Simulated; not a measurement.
## Cl_S-Pd_Zn in ZnS (F-43m): charge-transition levels and formation energies

Wanted: the transition levels of a complex in ZnS (F-43m), from a cell of 54 host atoms with 1 S and 1 Zn taken out and 1 Cl and 1 Pd put in.

Calculated with an electronic-structure code; place-levels on r2SCAN runs: charge-transition levels and formation energies with image-charge correction and potential alignment at the atomic sites; PAW set soft_1.

**Measured values to reproduce.**

“Electronic, vibrational, and thermodynamic properties of ZnS (zincblende and rocksalt structure)” (2009, arxiv:0911.5022) quotes from earlier work for ZnS, zincblende (literature value, sample not described, 19 K): band gap (direct gap E0 at Gamma) 3.85 eV [literature value at 19 K; includes electron-phonon renormalization, which the paper puts …].

**1. The starting structure**

The cell holds 54 atoms: 26 Zn, 26 S, 1 Cl and 1 Pd. Cell: a = 11.435 Å, b = 11.435 Å, c = 11.435 Å, α = 60.0°, β = 60.0°, γ = 60.0°. It derives from ZnS (space group F-43m). Nearest the centre at fractional (0.292, 0.625, 0.625): Cl10 at 1.17 Å, Pd35 at 1.17 Å, S16 at 2.94 Å, S12 at 2.94 Å, Zn33 at 2.94 Å, Zn17 at 2.94 Å, Zn29 at 2.94 Å, S28 at 2.94 Å.

Screening for the image-charge correction: ε∞ = 6.09, ε0 = 9.21, computed on the host (DFPT, PBEsol, on the r2SCAN cell), and a cell off the functional's own equilibrium shifts the ionic part.

The cell's shortest repeat is 11.4 Å.

**2. The runs of each charge state**

A transition level is the Fermi level at which two charge states cost the same, so each charge needs its own total energy, at its own relaxed structure.

Random displacements of about 0.05 Å break the site symmetry at the start, so that the relaxation can reach a distorted minimum if there is one. Forces are taken at one point at (¼, ¼, ¼). The cell holds 1 electron more than the neutral one, with a uniform background that keeps it neutral on the whole.

The sampling was tested on the host first: at the k-points planned (1x1x1 shifted 0.25 0.25 0.25) its energy lies 0.049 eV an atom from the dense-mesh value, so the final energies take a denser sampling.

One state's input; the others differ in charge, spin, start and seed, and in occupations where the table says so.

File qm1.relax/input.yaml:

```yaml
crystal:
  lattice:
    - [0.0, 8.08548368, 8.08548368]
    - [8.08548368, 0.0, 8.08548368]
    - [8.08548368, 8.08548368, 0.0]
  atoms:
    - { symbol: Zn, position: [0.0, 0.0, 0.0] }
    - { symbol: S, position: [0.25, 0.25, 0.25] }
[... 2 atom lines left out ...]
    - { symbol: Zn, position: [0.0, 0.0, 0.66666667] }
    - { symbol: S, position: [0.25, 0.25, 0.91666667] }
[... 3 atom lines left out ...]
    - { symbol: Cl, position: [0.25, 0.58333333, 0.58333333] }
[... 1 atom line left out ...]
    - { symbol: S, position: [0.25, 0.58333333, 0.91666667] }
    - { symbol: Zn, position: [0.0, 0.66666667, 0.0] }
    - { symbol: S, position: [0.25, 0.91666667, 0.25] }
[... 1 atom line left out ...]
    - { symbol: S, position: [0.25, 0.91666667, 0.58333333] }
    - { symbol: Zn, position: [0.0, 0.66666667, 0.66666667] }
[... 3 atom lines left out ...]
    - { symbol: Zn, position: [0.33333333, 0.0, 0.33333333] }
    - { symbol: S, position: [0.58333333, 0.25, 0.58333333] }
[... 2 atom lines left out ...]
    - { symbol: Zn, position: [0.33333333, 0.33333333, 0.0] }
    - { symbol: S, position: [0.58333333, 0.58333333, 0.25] }
[... 1 atom line left out ...]
    - { symbol: S, position: [0.58333333, 0.58333333, 0.58333333] }
    - { symbol: Zn, position: [0.33333333, 0.33333333, 0.66666667] }
[... 3 atom lines left out ...]
    - { symbol: Zn, position: [0.33333333, 0.66666667, 0.33333333] }
[... 1 atom line left out ...]
    - { symbol: Pd, position: [0.33333333, 0.66666667, 0.66666667] }
[... 11 atom lines left out ...]
    - { symbol: Zn, position: [0.66666667, 0.33333333, 0.66666667] }
    - { symbol: S, position: [0.91666667, 0.58333333, 0.91666667] }
[... 2 atom lines left out ...]
    - { symbol: Zn, position: [0.66666667, 0.66666667, 0.33333333] }
    - { symbol: S, position: [0.91666667, 0.91666667, 0.58333333] }
[... 1 atom line left out ...]
    - { symbol: S, position: [0.91666667, 0.91666667, 0.91666667] }
  host:
    repeats: [3, 3, 3]
    atoms:
      - { symbol: Zn, position: [0.0, 0.0, 0.0] }
      - { symbol: S, position: [0.75, 0.75, 0.75] }
total_charge: -1
basis:
  ecutwfc: 500
  xc_grid: 2
hamiltonian:
  xc: r2scan
  pseudopotentials: { kind: paw, paw: { folder: soft_1 } }
kpoints:
  mp_grid: { grid: [1, 1, 1], shift: [0.25, 0.25, 0.25] }
scf:
  occupations: { method: fixed }
  max_iter: 100
output:
  forces: true
  charged_corrections:
    epsilon: 6.09
    static_epsilon: 9.21
    defect_position: [0.291667, 0.625, 0.625]
relax:
  f_tol: 0.02
  max_steps: 80
  random_displacement: { amplitude: 0.05, seed: 3510 }
checkpoint:
  write: "../qm1.relax.run"
  compress: false
  write_wavefunctions: true
  write_every: 100000
```

Command:

```bash
$ dft run input.yaml --threads 4 --pin off --max-ram 15073MiB --backend cpu --events-out ev --progress --plain --runs-dir out
```

The relaxed structure is kept and the sampling changed to a 2×2×2 shifted mesh.

The run of this state that the levels use, under r2SCAN:

File qm1.point/input.yaml:

```yaml
crystal:
  checkpoint: "../qm1.relax.run"
  host: checkpoint
total_charge: -1
basis:
  ecutwfc: 500
  xc_grid: 2
hamiltonian:
  xc: r2scan
  pseudopotentials: { kind: paw, paw: { folder: soft_1 } }
kpoints:
  mp_grid: { grid: [2, 2, 2], shift: [0.5, 0.5, 0.5] }
scf:
  occupations: { method: fermi_dirac, width: 0.01 }
  max_iter: 100
output:
  forces: true
  eigenvalues: true
  charged_corrections:
    epsilon: 6.09
    static_epsilon: 9.21
    defect_position: [0.291667, 0.625, 0.625]
  eigenstates: { localisation: true }
  populations: true
  band_densities: [{ bands: [v1, v1] }, { bands: [c1, c1] }]
  write_density: true
  write_potential: true
  volumetric_format: npy
checkpoint:
  read: "../qm1.relax.run"
  write: "../qm1.point.run"
  compress: false
  write_wavefunctions: false
  write_every: 100000
```

Relaxations under r2SCAN at one point at (¼, ¼, ¼); times on 4 threads of Arm Neoverse V2, shared host:

```
charge  moment (μB)  occupations    outcome  steps  largest displacement against the far atoms (Å)     time
    −1            0        fixed  converged     11                                            1.05  5.1 min
     0            1        fixed  converged     10                                            0.66   12 min
    +1            0        fixed  converged     12                                            0.70  7.1 min
    +2            1        fixed  converged      7                                            0.25  9.8 min
    +1            2        fixed  converged      7                                            0.27  7.4 min
```

Single points under r2SCAN at a 2×2×2 shifted mesh; times on 4 threads of Arm Neoverse V2, shared host:

```
charge  moment (μB)  occupations    outcome     time
    −1            0  fermi-dirac  converged  2.9 min
     0            1  fermi-dirac  converged  6.3 min
    +1            0  fermi-dirac  converged  2.9 min
    +2            1  fermi-dirac  converged  6.3 min
    +1            2  fermi-dirac  converged  7.1 min
```

Distances (Å) from the ideal centre to the nearest atoms after relaxation with r2SCAN:

```
charge  moment (μB)       1.       2.      3.       4.       5.       6.
    −1            0  Cl 1.29  Pd 2.22  S 3.01   S 3.02   S 3.02  Zn 3.10
     0            1  Cl 1.32  Pd 1.77  S 2.86  Zn 3.08  Zn 3.09  Zn 3.11
    +1            0  Cl 1.32  Pd 1.79  S 2.79  Zn 3.09  Zn 3.09   S 3.10
    +1            2  Pd 1.28  Cl 1.44  S 3.00   S 3.00   S 3.00  Zn 3.15
    +2            1  Cl 1.39  Pd 1.41  S 2.94   S 3.01   S 3.01  Zn 3.13
```

**3. Levels against the band edges, r2SCAN**

A charged cell interacts with its images and the background, and its potential has another zero than the host's. place-levels removes the first by a point-charge model, screened by the static dielectric constant since the ions have relaxed around the charge, and the second by comparing potentials at atoms far from the defect.

The host is a run of the defect-free crystal in the same cutoffs, grids and k-points, so that basis and sampling errors cancel in part in the differences. The host is run in a cell of 2 atoms on a matching mesh. Its band edges are searched through the zone by a band path, so the gap is smaller than, or equal to, that on the mesh. Chemical potentials are energies per atom of S (S12 rings, Pnnm, not the stable S8 form), Cl (Cl2 molecule), Zn (hcp) and Pd (fcc), run with the same functional and cutoff.

File levels.point.yaml:

```yaml
host:
  run: host.point.run
states: [qm1.point.run, q0_M1.point.run, qp1.point.run, qp2_M1.point.run, qp1_M2.point.run]
geometry_from:
  qm1.point.run: qm1.relax.run
  q0_M1.point.run: q0_M1.relax.run
  qp1.point.run: qp1.relax.run
  qp2_M1.point.run: qp2_M1.relax.run
  qp1_M2.point.run: qp1_M2.relax.run
  host.point.run: host.relax.run
chemical_potentials:
  S:
    energy: -905.804739
    dataset: "<sha256 of the dataset>"
  Cl:
    energy: -1083.515636
    dataset: "<sha256 of the dataset>"
  Zn:
    energy: -3325.676395
    dataset: "<sha256 of the dataset>"
  Pd:
    energy: -6985.748863
    dataset: <sha256 of the dataset>
epsilon: 6.09
static_epsilon: 9.21
vertical:
  - { from: qm1.point.run, to: qm1.point_neutral.run }
  - { from: qp1.point.run, to: qp1.point_neutral.run }
  - { from: qp2_M1.point.run, to: qp2_M1.point_neutral.run }
  - { from: qp1_M2.point.run, to: qp1_M2.point_neutral.run }
```

Command:

```bash
$ dft place-levels levels.point.yaml -- --threads 4 --pin off --max-ram 15073MiB
```

Numbers of over 12 decimals in the logs are rounded to 6 here.

The program printed:

```text
[... repeated set-up lines and file paths are left out, and long positions are rounded to six places ...]
(+2/+1) 0.002 eV beneath the valence edge (-0.424 eV without the band-filling correction), in the valence band
(+1/0) 0.634 eV above the valence edge, 2.061 eV under the conduction edge
(0/-1) 2.047 eV above the valence edge, 0.649 eV under the conduction edge
formation energy of charge +2: +1.499 eV with the Fermi level at the valence edge
formation energy of charge +1: +1.497 eV with the Fermi level at the valence edge
formation energy of charge 0: +2.131 eV with the Fermi level at the valence edge
formation energy of charge -1: +4.178 eV with the Fermi level at the valence edge
vertical -1 to 0: no energy, since no alignment is typed
  the change from vertical[0].from (qm1.point.run) to vertical[0].to (qm1.point_neutral.run): by its potential at epsilon 6.09 it stands at 0.347 0.681 0.687, with an rms radius of about 2.1 Å (1.2 1.2 1.3 Å across the planes of the cell's vectors); [...]
vertical +1 to 0: no energy, since no alignment is typed
  the change from vertical[1].from (qp1.point.run) to vertical[1].to (qp1.point_neutral.run): by its potential at epsilon 6.09 it stands at 0.335 0.667 0.631, with an rms radius of about 2.3 Å (1.2 1.2 1.5 Å across the planes of the cell's vectors); [...]
vertical +2 to 0: no energy, since no alignment is typed
  the change from vertical[2].from (qp2_M1.point.run) to vertical[2].to (qp2_M1.point_neutral.run): by its potential at epsilon 6.09 it stands at 0.313 0.645 0.646, with an rms radius of about 2.7 Å (1.6 1.4 1.7 Å across the planes of the cell's vectors); [...]
vertical +1 to 0: no energy, since no alignment is typed
  the change from vertical[3].from (qp1_M2.point.run) to vertical[3].to (qp1_M2.point_neutral.run): by its potential at epsilon 6.09 it stands at 0.309 0.641 0.643, with an rms radius of about 1.6 Å (1.0 0.7 1.0 Å across the planes of the cell's vectors); [...]
  edges by r2scan, gap 2.696 eV; the host is sampled to repeats of 22.87 Å
  the defect's cells are sampled to repeats of 22.87 Å, like sampling
  charge +2: -118150.2541 eV with its correction of +0.916 eV, at epsilon 9.21, aligned at sites: +0.0147 eV, mean over 16 atomic sites at or beyond 5.72 Å from the defect at [0.2917, 0.6250, 0.6250], with +0.000000 for the charge's moments and without [...]
  charge +1: -118145.0858 eV with its correction of +0.312 eV, at epsilon 9.21, aligned at sites: +0.0906 eV, mean over 16 atomic sites at or beyond 5.72 Å from the defect at [0.2917, 0.6250, 0.6250], with +0.000000 for the charge's moments and without [...]
  charge 0: +0.000 eV for its dipole among its images, +0.093 omitted
  charge -1: -118131.2209 eV with its correction of +0.120 eV, at epsilon 9.21, aligned at sites: +0.1019 eV, mean over 16 atomic sites at or beyond 5.72 Å from the defect at [0.2917, 0.6250, 0.6250], with -0.000000 for the charge's moments and without [...]
  charge +1: states[2] (qp1.point.run) stands 0.083 eV higher, with a moment of 0.00 μB against 2.00
  of states[3] (qp2_M1.point.run): it parts from the run at its places by a charge that spreads by about 1.7 Å along one vector (1.6 Å or more is wide), by its potential at epsilon 6.09, taken for that of held ions (one typed too small widens it), where the [...]
  of states[4] (qp1_M2.point.run): its displacements don't fall off away from the defect: farther atoms stand 0.012 Å off the host's places. [...]
  of states[1] (q0_M1.point.run): the far atoms show a dipole or second moment of the defect's charge, for which the correction takes or leaves out 0.093 eV: further moments aren't read, and the relaxed atoms' own pattern can pass for one, so compare a larger [...]
  of states[0] (qm1.point.run): the far atoms show a dipole or second moment of the defect's charge, for which the correction takes or leaves out 0.247 eV: further moments aren't read, and the relaxed atoms' own pattern can pass for one, so compare a larger [...]
  of states[2] (qp1.point.run): its displacements don't fall off away from the defect: farther atoms stand 0.066 Å off the host's places. [...]
  of vertical[0].from (qm1.point.run): its displacements don't fall off away from the defect: farther atoms stand 0.015 Å off the host's places. [...]
  of vertical[0].to (qm1.point_neutral.run): its displacements don't fall off away from the defect: farther atoms stand 0.015 Å off the host's places. [...]
  of vertical[1].from (qp1.point.run): its displacements don't fall off away from the defect: farther atoms stand 0.066 Å off the host's places. [...]
  of vertical[1].to (qp1.point_neutral.run): its displacements don't fall off away from the defect: farther atoms stand 0.066 Å off the host's places. [...]
  of vertical[2].from (qp2_M1.point.run): its displacements don't fall off away from the defect: farther atoms stand 0.03 Å off the host's places. [...]
  of vertical[2].to (qp2_M1.point_neutral.run): its displacements don't fall off away from the defect: farther atoms stand 0.03 Å off the host's places. [...]
  of vertical[3].from (qp1_M2.point.run): its displacements don't fall off away from the defect: farther atoms stand 0.012 Å off the host's places. [...]
  of vertical[3].to (qp1_M2.point_neutral.run): its displacements don't fall off away from the defect: farther atoms stand 0.012 Å off the host's places. [...]
```

The job ended after 0.49 s (4 threads of Arm Neoverse V2, shared host).

(Part 1 of 2 ends here.)

[Logs are printed without paths, hosts, clocks, repeated set-up lines and the standing remarks that a program may print on its own settings, such as how far it seeks lower states.]

[Hosts, paths, dates, database ids (printed as entryN), source tags and the programs' standing remarks are cut or masked in the printed files.]

[Where a table of states has a column of steps, it counts the stored structures, which are thinned; the runs took as many ionic steps or more.]

[A defect's name tells the site on which it was built; relaxed atoms can leave that site.]

[For some hosts the program warned that the k-mesh of the response run may be too coarse for force constants and the static dielectric constant; such warnings are not shown here.]
